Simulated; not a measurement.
# Monolayer ZrBr: surface electronic structure

Wanted: the bands by layer, the work function or ionisation potential, and valence spectra of monolayer ZrBr.

Program: an electronic-structure code. Level of theory: DFT, PBEsol, plane-wave PAW, default files, scalar-relativistic, in the first sound run; inputs show where later runs differ. Results are calculated unless marked as measured.

### Step 1. The structure

Symmetry: C2/m, No. 12, monoclinic system. The conventional cell has a = 6.109 Å, b = 3.543 Å, c = 10.037 Å, α = 90.00°, β = 105.62°, γ = 90.00°. Nearest to Zr lie 3 Br at 2.78 Å and 3 Zr at 3.10 Å. Nearest to Br lie 3 Zr at 2.78 Å. Farther neighbours and most contacts between anions are not listed.

Coordinates:

```cif
data_structure
_symmetry_space_group_name_H-M 'P 1'
_symmetry_Int_Tables_number 1
_cell_length_a 3.5312
_cell_length_b 3.5312
_cell_length_c 10.0368
_cell_angle_alpha 103.471
_cell_angle_beta 103.471
_cell_angle_gamma 60.227
_cell_volume 104.62
loop_
_atom_site_label
_atom_site_type_symbol
_atom_site_fract_x
_atom_site_fract_y
_atom_site_fract_z
_atom_site_occupancy
Zr1 Zr 0.27940 0.27940 0.37932 1
Zr2 Zr 0.72060 0.72060 0.62068 1
Br3 Br 0.85906 0.85906 0.18440 1
Br4 Br 0.14094 0.14094 0.81560 1
```

### Step 2. The crystal that the slab is cut from

The crystal itself, as given and without relaxation, is the reference for what the surface changes.

The input, input.yaml:

```yaml
crystal:
  lattice:
    - [3.054612485, -1.77166012, 0.0]
    - [3.054612485, 1.77166012, 0.0]
    - [-2.7029504282, 0.0, 9.6659603873]
  atoms:
    - { symbol: Zr, position: [0.27940164, 0.27940164, 0.37932237] }
    - { symbol: Zr, position: [0.72059836, 0.72059836, 0.62067763] }
    - { symbol: Br, position: [0.85905967, 0.85905967, 0.18439608] }
    - { symbol: Br, position: [0.14094033, 0.14094033, 0.81560392] }
kpoints:
  mp_grid: { grid: [8, 8, 4] }
scf:
  occupations: { method: fermi_dirac, width: 0.05 }
  n_extra_bands: 4
hamiltonian:
  xc: pbesol
  pseudopotentials: { kind: paw }
output:
  forces: true
  stress: true
```

The run is started by

```sh
$ dft run input.yaml --threads 2 --pin off --max-ram 4096MiB --backend cpu --events-out ev --progress --plain --runs-dir out
```

Numbers of over 12 decimals in the logs are rounded to 6 here.

Output:

```text
scf.n_extra_bands = 4 over 19 filled bands (N_el = 38.0): the run solves 23 bands
Engine: dft, aarch64-unknown-linux-gnu
Pseudopotentials: kind: paw
Pseudopotential: Zr, paw, valence charge 12, recommended cutoff 420 eV (normal), Zr.paw
Pseudopotential: Br, paw, valence charge 7, recommended cutoff 420 eV (normal), Br.paw
Functional definition: PBEsol
  exchange = pbesol_x
  correlation = pbesol_c
Crystal: 4 atoms, lattice volume = 104.619 Å³
Basis set: ecut = 420 eV, 2023 PW (Γ), exchange–correlation on 48×48×144 points (8 copies of the dense FFT grid, shifted against one another)
Bands: 23, of which v1, the nominal top of the filled ones, is band 19 counted from 1 (18 counted from 0)
Symmetry: 4 space group operations
Space group: C2/m (ITA 12), of the structure as read, at distance tolerance 4.7e-5 Å
k-points: 78 of 256
Non-local potential: Zr, projectors of the file, l = 0: 3, l = 1: 2, l = 2: 2, l = 3: 2
Non-local potential: Br, projectors of the file, l = 0: 2, l = 1: 2, l = 2: 2
PAW form: soft (Blöchl's): semilocal exchange-correlation on the pseudo side does not see the compensation charge
PAW frozen core: Zr, regenerated for the run's functional, and the local potential with it (the file was generated under x = pbe(κ = 0.804, μ = 0.219515), c = pbe(β = 0.066725))
PAW frozen core: Br, regenerated for the run's functional, and the local potential with it (the file was generated under x = pbe(κ = 0.804, μ = 0.219515), c = pbe(β = 0.066725))
PAW one-centre angular grid: Zr, 590 points (default); XC on 64 Gauss nodes
PAW one-centre angular grid: Br, 110 points (default); XC on 64 Gauss nodes
Initial density: superposition of atomic densities (neutral atoms: chi_scale 0, normalization atom), corrected by the library's trained network
Initial wavefunctions: pseudopotential atomic-orbital guess
Functional: x = pbesol(κ = 0.804, μ = 0.123457), c = pbesol(β = 0.046)
SCF iter   1: F=—  HF=-13734.365708 eV  |F-HF|=—  |Δ(HF+E_count)|=         —  Δρ=3.64e-3  dr2=8.24e-3  ethr=1.77e-3  ⟨swp⟩=6.1  Hψ=8850  notcnv=0
preconditioner: auto → LDOS  [insulator: Δε(μ)=0.333 eV  Ē_g=7.474 eV  σ=0.050 eV  W_gap=0.82  n_scr=28 (ndim 8)  ℏωp=17.0 eV  f_vac=0.055  D(μ)=0.58/eV (n_scr^D=2)  ε∞_Penn≈6.2  β→1.0]
SCF iter   2: F=—  HF=-13734.371714 eV  |F-HF|=—  |Δ(HF+E_count)|=   6.01e-3  Δρ=1.70e-3  dr2=1.26e-2  ethr=2.17e-5  ⟨swp⟩=2.2  Hψ=4200  notcnv=0
SCF iter   3: F=—  HF=-13734.371345 eV  |F-HF|=—  |Δ(HF+E_count)|=   3.69e-4  Δρ=1.27e-3  dr2=1.30e-2  ethr=2.17e-5  ⟨swp⟩=2.0  Hψ=2915  notcnv=0
SCF iter   4: F=—  HF=-13734.369485 eV  |F-HF|=—  |Δ(HF+E_count)|=   1.86e-3  Δρ=5.40e-4  dr2=1.70e-3  ethr=2.17e-5  ⟨swp⟩=2.0  Hψ=2250  notcnv=0
SCF iter   5: F=—  HF=-13734.369177 eV  |F-HF|=—  |Δ(HF+E_count)|=   3.08e-4  Δρ=1.27e-4  dr2=9.70e-5  ethr=4.48e-6  ⟨swp⟩=2.0  Hψ=2165  notcnv=0
SCF iter   6: F=—  HF=-13734.369161 eV  |F-HF|=—  |Δ(HF+E_count)|=   1.55e-5  Δρ=1.72e-5  dr2=1.22e-6  ethr=2.55e-7  ⟨swp⟩=2.0  Hψ=2463  notcnv=0
SCF iter   7: F=-13734.369161 eV  HF=-13734.369161 eV  |F-HF|=1.21e-8  |Δ(HF+E_count)|=   1.95e-7  Δρ=3.67e-6  dr2=1.99e-8  ethr=2.63e-10  ⟨swp⟩=4.0  Hψ=8268  notcnv=0
SCF 1 converged in 7 iterations: F = -13734.369161 eV  dr2 = 1.99e-8
  greatest PAW one-centre occupation: 0.996 electrons in one spin orbital (limit 2), on the Zr atom at site 1 (counted from 0), in its partial waves of l = 0
SCF converged after 7 iterations
Free energy (F): -13734.369161 eV
Harris-Foulkes:  -13734.369161 eV  (|F-HF|=1.21e-8)
Internal energy: -13734.363488 eV  (E = F + TS)
E sigma→0 (E₀):  -13734.366325 eV
Entropy (-TS):   -0.005673 eV (-1.418 meV/atom)
Fermi energy:    9.600515 eV
--- Per-component energies (eV) ---
  E_band       = -303.206355
  E_kinetic    = 929.935598
  E_local      = -2745.113672  (includes V_loc(G=0)·N_el)
  E_nonlocal   = 304.037809
  E_hartree    = 990.868871
  E_xc         = -843.313813
  E_vxc        = -587.523942  (∫ρ·V_xc dr)
  E_paw        = -10205.787590  (= ΣΔE_a)
  E_vpaw       = -186.277074  (= ΣTr[D̂ρ^β])
  E_aug_tail   = 0.000043  (compensation charges beyond the density's cutoff)
  E_ewald      = -2165.506716
  E_core_change = 0.515982  (= ΣΔE_core)
  E_smearing   = -0.005673  (= −TS)
  E_closure    = 0.000000  (closes the sum)
  Σ components = -13734.369161   (vs F -13734.369161, Δ=0.00e0)
--- Forces (eV/Å), atoms counted from 1 ---
  atom   1  Zr    -0.00045248     0.00000000    -0.13962565
  atom   2  Zr     0.00045248    -0.00000000     0.13962565
  atom   3  Br     0.00746851    -0.00000000     0.28136130
  atom   4  Br    -0.00746851     0.00000000    -0.28136130
  max |Σ_I F_I| component: 0.00e0 eV/Å
--- Stress (GPa, compression-positive) ---
       -2.835313       0.000000      -0.008127
        0.000000      -2.990957       0.000000
       -0.008127       0.000000      -2.046412
  P = ⅓ Tr σ = -2.6242 GPa (-26.242 kbar)
```

It took 5.2 s on 2 threads of Arm Neoverse V2, shared host; peak memory 0.45 GiB; 10 s of CPU time.

This step gave:

```
free energy             : -13734.3692 eV
energy at zero smearing : -13734.3663 eV
smearing term TS        : 0.005673 eV
Fermi energy            : 9.601 eV
symmetry operations     : 4
pressure                : -2.624 GPa
```

The largest force, 0.28 eV/Å, shows that the atoms would still move at this level, mesh and basis. At -2.6 GPa the cell is away from the equilibrium volume of this level: left free, it would shrink.

### Step 3. Relaxation

System of this step: ZrBr. The cell holds 4 atoms: 2 Br and 2 Zr. Cell: a = 3.531 Å, b = 3.531 Å, c = 21.101 Å, α = 90.0°, β = 90.0°, γ = 60.2°. It derives from ZrBr. How the cell was made: sheets cut from a layered crystal; 1 sheet. Regions: L1, 1 atom (1 Br); L2, 1 atom (1 Zr); L3, 1 atom (1 Zr); rest, 1 atom (1 Br). Vacuum lies along c.

Levels and vacuum steps follow bond lengths, so the atoms are relaxed first. A dispersion term is on.

The input, input.yaml:

```yaml
crystal:
  lattice:
    - [3.531209002, 0.0, 0.0]
    - [1.753472493, 3.065089106, 0.0]
    - [0.0, 0.0, 21.1012299776]
  atoms:
    - { symbol: Br, position: [0.780086543, 0.780086543, 0.644570482] }
    - { symbol: Zr, position: [0.44598728, 0.44598728, 0.555279488] }
    - { symbol: Zr, position: [0.111575186, 0.111575186, 0.444720512] }
    - { symbol: Br, position: [0.777475923, 0.777475923, 0.355429518] }
kpoints:
  mp_grid: { grid: [10, 10, 1] }
scf:
  occupations: { method: fermi_dirac, width: 0.05 }
  n_extra_bands: 8
hamiltonian:
  xc: pbesol
  pseudopotentials: { kind: paw }
  dispersion: d3bj
output:
  forces: true
  write_potential: true
  volumetric_format: []
relax:
  f_tol: 0.03
  max_steps: 45
```

Output:

```text
[...]
Crystal: 4 atoms, lattice volume = 228.389 Å³
Basis set: ecut = 420 eV, 4433 PW (Γ), exchange–correlation on 48×48×288 points (8 copies of the dense FFT grid, shifted against one another)
Bands: 27, of which v1, the nominal top of the filled ones, is band 19 counted from 1 (18 counted from 0)
Symmetry: 4 space group operations
[...]
k-points: 31 of 100
[...]
SCF iter   1: F=—  HF=-13735.500765 eV  |F-HF|=—  |Δ(HF+E_count)|=         —  Δρ=2.52e-3  dr2=2.04e-2  ethr=1.77e-3  ⟨swp⟩=7.3  Hψ=4662  notcnv=0  defer=4
[...]
SCF iter   6: F=-13735.505291 eV  HF=-13735.505292 eV  |F-HF|=3.43e-7  |Δ(HF+E_count)|=   3.86e-6  Δρ=1.36e-5  dr2=6.99e-7  ethr=4.21e-8  ⟨swp⟩=12.8  Hψ=6953  notcnv=0
SCF 1 converged in 6 iterations: F = -13735.505291 eV  dr2 = 6.99e-7
  Residual-converged pass: ⟨swp⟩=1.0  Hψ=962  notcnv=0  max |occ|·‖R‖ = 7.1e-9 eV (tolerance 1.0e-8 eV)  dr2=6.99e-7  dr2_onsite=7.50e-9  max |Δocc| = 3.0e-10
[...]
relax step   1: F+E_penalty+E_count = -13735.50529147 eV  Δ(F+E_penalty+E_count) = +0.000e0 eV  max|allowed force component| = 3.481e-1 eV/Å  Δτ_max = 0.0000 Å  (6 SCF iters, dr2 threshold 2.25e-5 eV, accepted)
[...]
iter 1 solved again at ethr=5.85e-4 eV; its pass at ethr=3.10e-3 eV (dr2=2.22e-1 eV) is discarded
[...]
SCF iter   6: F=-13735.344853 eV  HF=-13735.344853 eV  |F-HF|=1.50e-7  |Δ(HF+E_count)|=   3.41e-7  Δρ=2.07e-5  dr2=7.66e-7  ethr=1.99e-8  ⟨swp⟩=12.3  Hψ=7380  notcnv=0
SCF 2 converged in 6 iterations: F = -13735.344853 eV  dr2 = 7.66e-7
[...]
relax step   2: F+E_penalty+E_count = -13735.34485275 eV  Δ(F+E_penalty+E_count) = +1.604e-1 eV  max|allowed force component| = 1.602e0 eV/Å  Δτ_max = 0.1943 Å  (6 SCF iters, dr2 threshold 7.57e-6 eV, rejected (line search))
[...]
SCF iter   7: F=-13735.526151 eV  HF=-13735.526151 eV  |F-HF|=2.05e-8  |Δ(HF+E_count)|=   1.02e-7  Δρ=2.58e-6  dr2=7.95e-9  ethr=2.63e-10  ⟨swp⟩=10.4  Hψ=5751  notcnv=0
SCF 3 converged in 7 iterations: F = -13735.526151 eV  dr2 = 7.95e-9
relax step   3: F+E_penalty+E_count = -13735.52615105 eV  Δ(F+E_penalty+E_count) = -2.086e-2 eV  max|allowed force component| = 3.626e-2 eV/Å  Δτ_max = 0.0564 Å  (7 SCF iters, accepted)
SCF iter   1: F=—  HF=-13735.526349 eV  |F-HF|=—  |Δ(HF+E_count)|=         —  Δρ=2.15e-4  dr2=3.64e-4  ethr=5.79e-6  ⟨swp⟩=2.5  Hψ=1862  notcnv=0  defer=27
[...]
SCF iter   5: F=-13735.526404 eV  HF=-13735.526404 eV  |F-HF|=3.82e-11  |Δ(HF+E_count)|=   1.77e-8  Δρ=3.97e-6  dr2=1.81e-8  ethr=2.63e-10  ⟨swp⟩=11.2  Hψ=6091  notcnv=0
SCF 4 converged in 5 iterations: F = -13735.526404 eV  dr2 = 1.81e-8
relax step   4: F+E_penalty+E_count = -13735.52640434 eV  Δ(F+E_penalty+E_count) = -2.533e-4 eV  max|allowed force component| = 2.134e-3 eV/Å  Δτ_max = 0.0073 Å  (5 SCF iters, accepted)
NSCF: frozen V_eff on 31 k-points
the band table was solved once a step of the walk had ended and its energy, with any forces and stress, was formed, with the checks that follow a solve (5210 applications of the Hamiltonian). They found nothing against the state; the energy, forces and stress were not computed again (output.eigenvalues in the input reference)
WARN: The output density's exchange-correlation potential varies sharply where the density is thin. Do not read a vacuum level from v_tot or v_xc, or from such a field of the output density. On a cell that repeats whose density bears no net charge and no dipole along the vacuum's axis use v_es (v_loc + v_h of the components); under efield.dipole_correction with no amplitude use v_es + v_field, which holds any externa [...]
SCF converged after 5 iterations
Free energy (F): -13735.526404 eV
[...]
Internal energy: -13735.521290 eV  (E = F + TS)
E sigma→0 (E₀):  -13735.523847 eV
Entropy (-TS):   -0.005115 eV (-1.279 meV/atom)
Fermi energy:    2.472275 eV
[...]
--- Forces (eV/Å), atoms counted from 1 ---
  atom   1  Br    -0.00015643    -0.00009073     0.00213417
  atom   2  Zr     0.00019743     0.00011451    -0.00006890
  atom   3  Zr    -0.00019743    -0.00011451     0.00006890
  atom   4  Br     0.00015643     0.00009073    -0.00213417
  max |Σ_I F_I| component: 0.00e0 eV/Å
--- Band table (eV; the first three rows and the last of 31) ---
  k-point 0: bands = [... 15 lower, -1.2015, 0.1934, 0.7670, 2.5569, 2.6088, 3.2053, 3.2185, 3.2337, ... 4 higher]
  k-point 1: bands = [... 15 lower, -1.2747, 0.3262, 0.7975, 2.2827, 2.6122, 3.1965, 3.3465, 3.3724, ... 4 higher]
  k-point 2: bands = [... 15 lower, -1.4580, 0.4442, 0.8317, 1.8101, 2.7770, 3.1318, 3.5121, 3.7342, ... 4 higher]
  k-point 30: bands = [... 15 lower, -1.9466, 0.2907, 1.2933, 1.3631, 2.5884, 3.2603, 5.5084, 5.6374, ... 4 higher]
--- Relaxed structure (4 steps of the walk, 3 accepted, 0 SCFs on fresh bases) ---
  F+E_penalty+E_count = -13735.52640434 eV   max|allowed force component| = 2.134e-3 eV/Å
  atoms:
    - { symbol: Br, position: [0.779740, 0.779740, 0.641552] }
    - { symbol: Zr, position: [0.445805, 0.445805, 0.554520] }
    - { symbol: Zr, position: [0.111757, 0.111757, 0.445480] }
    - { symbol: Br, position: [0.777822, 0.777822, 0.358448] }
```

Elapsed: 20 s, on 2 threads; peak memory 0.55 GiB.

Relaxation path:

| step | energy less that of the first step (eV) | largest force component (eV/Å) |
| --- | --- | --- |
| 1 | 0.0000 | 0.3481 |
| 2 | 0.1604 | 1.6020 |
| 3 | -0.0209 | 0.0363 |
| 4 | -0.0211 | 0.0021 |

Relaxation step 2 was tried and not accepted.

The run keeps the 4 symmetry operations that it works with, so distortions that break them were not tested.

The atoms that moved most (Å):

| atom | dx | dy | dz | length |
| --- | --- | --- | --- | --- |
| Br4 | 0.002 | 0.001 | 0.064 | 0.064 |
| Br1 | -0.002 | -0.001 | -0.064 | 0.064 |
| Zr2 | -0.001 | -0.001 | -0.016 | 0.016 |
| Zr3 | 0.001 | 0.001 | 0.016 | 0.016 |

Final coordinates:

```cif
data_structure
_symmetry_space_group_name_H-M 'P 1'
_symmetry_Int_Tables_number 1
_cell_length_a 3.5312
_cell_length_b 3.5312
_cell_length_c 21.1012
_cell_angle_alpha 90.000
_cell_angle_beta 90.000
_cell_angle_gamma 60.227
_cell_volume 228.39
loop_
_atom_site_label
_atom_site_type_symbol
_atom_site_fract_x
_atom_site_fract_y
_atom_site_fract_z
_atom_site_occupancy
Br1 Br 0.77974 0.77974 0.64155 1
Zr2 Zr 0.44581 0.44581 0.55452 1
Zr3 Zr 0.11176 0.11176 0.44548 1
Br4 Br 0.77782 0.77782 0.35845 1
```

This step gave:

| Property | Result |
| --- | --- |
| free energy | -13735.5264 eV |
| energy at zero smearing | -13735.5238 eV |
| smearing term TS | 0.005115 eV |
| Fermi energy | 2.472 eV |
| work function, upper face | 3.562 eV |
| work function, lower face | 3.562 eV |

The relaxation ends 5.3 meV an atom lower, with a largest force component of 0.0021 eV/Å.

### Step 4. Layer-resolved bands, DOS and potential

The main run: bands along the zone's path, the projected DOS and the planar potential.

The input, input.yaml:

```yaml
crystal:
  lattice:
    - [3.5312090017, 2.0e-10, 0.0]
    - [1.753472493, 3.0650891064, 0.0]
    - [0.0, 0.0, 21.1012299776]
  atoms:
    - { symbol: Br, position: [0.7797404019, 0.7797404019, 0.6415518987] }
    - { symbol: Zr, position: [0.445805338, 0.445805338, 0.5545199399] }
    - { symbol: Zr, position: [0.111757128, 0.111757128, 0.4454800601] }
    - { symbol: Br, position: [0.7778220641, 0.7778220641, 0.3584481013] }
kpoints:
  mp_grid: { grid: [12, 12, 1] }
scf:
  occupations: { method: fermi_dirac, width: 0.05 }
  n_extra_bands: 8
hamiltonian:
  xc: pbesol
  pseudopotentials: { kind: paw }
output:
  forces: true
  write_potential: true
  volumetric_format: []
  efg: { contact_densities: true }
  dos:
    projected: true
    de: 0.05
    e_range: [-30, 12]
    method: { smearing: { sigma: 0.15, scheme: gaussian } }
  eigenstates:
    kpoints:
      - [0.5, 0.0, 0.0]
      - [0.45833333, 0.0, 0.0]
      - [0.41666667, 0.0, 0.0]
      - [0.375, 0.0, 0.0]
      - [0.33333333, 0.0, 0.0]
      - [0.29166667, 0.0, 0.0]
      # [... 38 more points ...]
      - [0.04545455, -0.04545455, 0.0]
      - [0.02272727, -0.02272727, 0.0]
    e_range: [-8.0, 4.0]
    unfold:
      supercell_matrix: [[1, 0, 0], [0, 1, 0], [0, 0, 1]]
      layers:
        axis: 3
        edges: [0.165867, 0.427715, 0.572285, 0.572759, 0.834133]
```

Output:

```text
[...]
Zr: output.efg is read without spin–orbit coupling, which moves field gradients at and beside such atoms by some per cent and up to a factor of two; PAW files take it under magnetization.noncollinear and magnetization.spin_orbit
[...]
Crystal: 4 atoms, lattice volume = 228.389 Å³
Basis set: ecut = 420 eV, 4433 PW (Γ), exchange–correlation on 48×48×288 points (8 copies of the dense FFT grid, shifted against one another)
Bands: 27, of which v1, the nominal top of the filled ones, is band 19 counted from 1 (18 counted from 0)
Symmetry: 4 space group operations
[...]
k-points: 43 of 144
[...]
SCF iter   1: F=—  HF=-13734.361970 eV  |F-HF|=—  |Δ(HF+E_count)|=         —  Δρ=2.51e-3  dr2=2.88e-2  ethr=1.77e-3  ⟨swp⟩=7.6  Hψ=6476  notcnv=0  defer=10
[...]
SCF iter   7: F=-13734.365400 eV  HF=-13734.365400 eV  |F-HF|=9.49e-9  |Δ(HF+E_count)|=   4.65e-8  Δρ=4.09e-6  dr2=6.07e-8  ethr=2.63e-10  ⟨swp⟩=16.8  Hψ=10010  notcnv=0
SCF 1 converged in 7 iterations: F = -13734.365400 eV  dr2 = 6.07e-8
[...]
SCF converged after 7 iterations
Free energy (F): -13734.365400 eV
[...]
Internal energy: -13734.359687 eV  (E = F + TS)
E sigma→0 (E₀):  -13734.362543 eV
Entropy (-TS):   -0.005712 eV (-1.428 meV/atom)
Fermi energy:    2.475883 eV
[...]
--- Forces (eV/Å), atoms counted from 1 ---
  atom   1  Br     0.00047082     0.00027307     0.07599092
  atom   2  Zr    -0.00077048    -0.00044688     0.04244248
  atom   3  Zr     0.00077048     0.00044688    -0.04244248
  atom   4  Br    -0.00047082    -0.00027307    -0.07599092
  max |Σ_I F_I| component: 1.39e-17 eV/Å
--- PAW observables at the nuclei: V_zz in 10²¹ V/m², potentials from the cell's mean, atoms counted from 1 ---
  atom   1  Br V_zz =    +1.923188   η = 0.1574   by run symmetry: allowed
            electrostatic potential = -4901.374879 V   contact ρ = 292713.686634 e/Å³
  atom   2  Zr V_zz =    -1.829324   η = 0.0764   by run symmetry: allowed
            electrostatic potential = -5915.119524 V   contact ρ = 489716.912950 e/Å³
  atom   3  Zr V_zz =    -1.829324   η = 0.0764   by run symmetry: allowed
            electrostatic potential = -5915.119524 V   contact ρ = 489716.912950 e/Å³
  atom   4  Br V_zz =    +1.923188   η = 0.1574   by run symmetry: allowed
            electrostatic potential = -4901.374879 V   contact ρ = 292713.686634 e/Å³
--- Band table (eV; the first three rows and the last of 43) ---
  k-point 0: bands = [... 15 lower, -1.2016, 0.1935, 0.7671, 2.5572, 2.6089, 3.2054, 3.2185, 3.2340, ... 4 higher]
  k-point 1: bands = [... 15 lower, -1.2546, 0.2974, 0.7904, 2.3571, 2.6036, 3.1974, 3.3205, 3.3324, ... 4 higher]
  k-point 2: bands = [... 15 lower, -1.3875, 0.4162, 0.8227, 1.9630, 2.7016, 3.1832, 3.4232, 3.5916, ... 4 higher]
  k-point 42: bands = [... 15 lower, -1.9467, 0.2907, 1.2935, 1.3632, 2.5884, 3.2604, 5.5087, 5.6375, ... 4 higher]
```

Wall time 16 s (2 threads); peak memory 0.62 GiB.

This step gave:

- free energy: -13734.3654 eV
- energy at zero smearing: -13734.3625 eV
- smearing term TS: 0.005712 eV
- Fermi energy: 2.476 eV
- zero of energy: Fermi level
- share of occupied states in no projected shell: 0.0082 of the occupied states in the window
- DOS at the Fermi level: 0.801 states/eV/cell
- work function, upper face: 3.558 eV
- work function, lower face: 3.558 eV

(Continued in part 2 of 4.)

[Logs are printed without paths, hosts, clocks, repeated set-up lines and the standing remarks that a program may print on its own settings, such as how far it seeks lower states.]

[Hosts, paths, dates, database ids (printed as entryN), source tags and the programs' standing remarks are cut or masked in the printed files.]

[Maps of the electrostatic potential energy from the program leave out the sawtooth potential of an applied field or a dipole correction, so their vacuum need not be flat; work functions include it.]
